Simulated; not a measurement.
Consider GaS, space group R-3m.

Symmetry: R-3m, No. 166, trigonal system. Conventional cell: a = 3.604 Å, b = 3.604 Å, c = 23.968 Å, α = 90.00°, β = 90.00°, γ = 120.00°. Nearest to Ga lie 3 S at 2.34 Å and 1 Ga at 2.44 Å. Nearest to S lie 3 Ga at 2.34 Å. Farther neighbours and most contacts between anions are not listed.

```
Ga S
1.0
     1.80182    1.04028    7.98931
    -1.80182    1.04028    7.98931
     0.00000   -2.08057    7.98931
Ga S
2 2
Cartesian
  0.0000 0.0000 1.2181
  0.0000 0.0000 22.7498
  0.0000 0.0000 18.2623
  0.0000 0.0000 5.7056
```

Level of theory: DFT, PBEsol, plane-wave PAW, default files, scalar-relativistic, independent-particle optical response without local fields. Run with response mesh 10×10×10, line width 0.2 eV, cutoff 420 eV, fixed occupations. Excitons and phonon-assisted transitions are missing, and so are local fields; PBEsol gaps are as a rule too small, which pulls the onset down and ε∞ up.

Question: Predict the Im ε against photon energy.

Light drives vertical transitions, so the absorption sets in only above the least direct gap, 1.57 eV, apart from the broadening. The Im ε (E ∥ x or y) has its highest peak at 5 eV. It passes 3 % of its top at 2.8 eV.

The Im ε has structure finer than the step of the table below, so its rows give means over 1 eV, whole bins alone (the curve runs from 0 to 30 eV). Peaks (eV: height): E ∥ x or y 5.0: 17.0; E ∥ z 4.0: 11.8, 5.1: 10.7, 7.2: 10.8.

Im ε against photon energy; means over each step:

| photon energy (eV) | E ∥ x or y | E ∥ z |
| --- | --- | --- |
| 1 | 1.9e-5 | 0.0127 |
| 2 | 0.0195 | 0.870 |
| 3 | 1.56 | 3.74 |
| 4 | 5.69 | 8.67 |
| 5 | 16.3 | 8.34 |
| 6 | 14.6 | 5.59 |
| 7 | 5.96 | 8.65 |
| 8 | 3.58 | 5.68 |
| 9 | 2.66 | 2.27 |
| 10 | 2.39 | 2.68 |
| 11 | 1.50 | 1.79 |
| 12 | 0.918 | 1.59 |
| 13 | 0.608 | 1.32 |
| 14 | 0.411 | 0.779 |
| 15 | 0.412 | 0.503 |
| 16 | 0.341 | 0.447 |
| 17 | 0.298 | 0.409 |
| 18 | 0.297 | 0.375 |
| 19 | 0.225 | 0.347 |
| 20 | 0.219 | 0.243 |
| 21 | 0.236 | 0.196 |
| 22 | 0.192 | 0.158 |
| 23 | 0.108 | 0.123 |
| 24 | 0.106 | 0.125 |
| 25 | 0.0948 | 0.123 |
| 26 | 0.0900 | 0.101 |
| 27 | 0.0934 | 0.0927 |
| 28 | 0.0889 | 0.0898 |
| 29 | 0.0869 | 0.0985 |

Wall times in the study that this comes from, which may hold more runs than are used here (GaS, 4 atoms, cutoff 420 eV), all on 2 threads of Arm Neoverse N1, shared host:

| run | level | k-mesh | dense mesh | runs | wall time |
| --- | --- | --- | --- | --- | --- |
| SCF and bands | PBE | 7×7×7 | – | 1 | 13 s |
| SCF and optical response | PBE | 7×7×7 | 10×10×10 | 3 | 3.1 to 24 min each |
| dielectric response | PBE | 7×7×7 | – | 1 | 5.9 min |
| SCF and optical response | PBE | 8×8×8 | 10×10×10 | 1 | 17 min |
| dielectric response | PBE | 6×6×6 | – | 1 | 3.4 min |
| SCF and optical response | PBEsol | 7×7×7 | 10×10×10 | 1 | 15 min |

[Logs are printed without paths, hosts, clocks, repeated set-up lines and the standing remarks that a program may print on its own settings, such as how far it seeks lower states.]

[Hosts, paths, dates, database ids (printed as entryN), source tags and the programs' standing remarks are cut or masked in the printed files.]
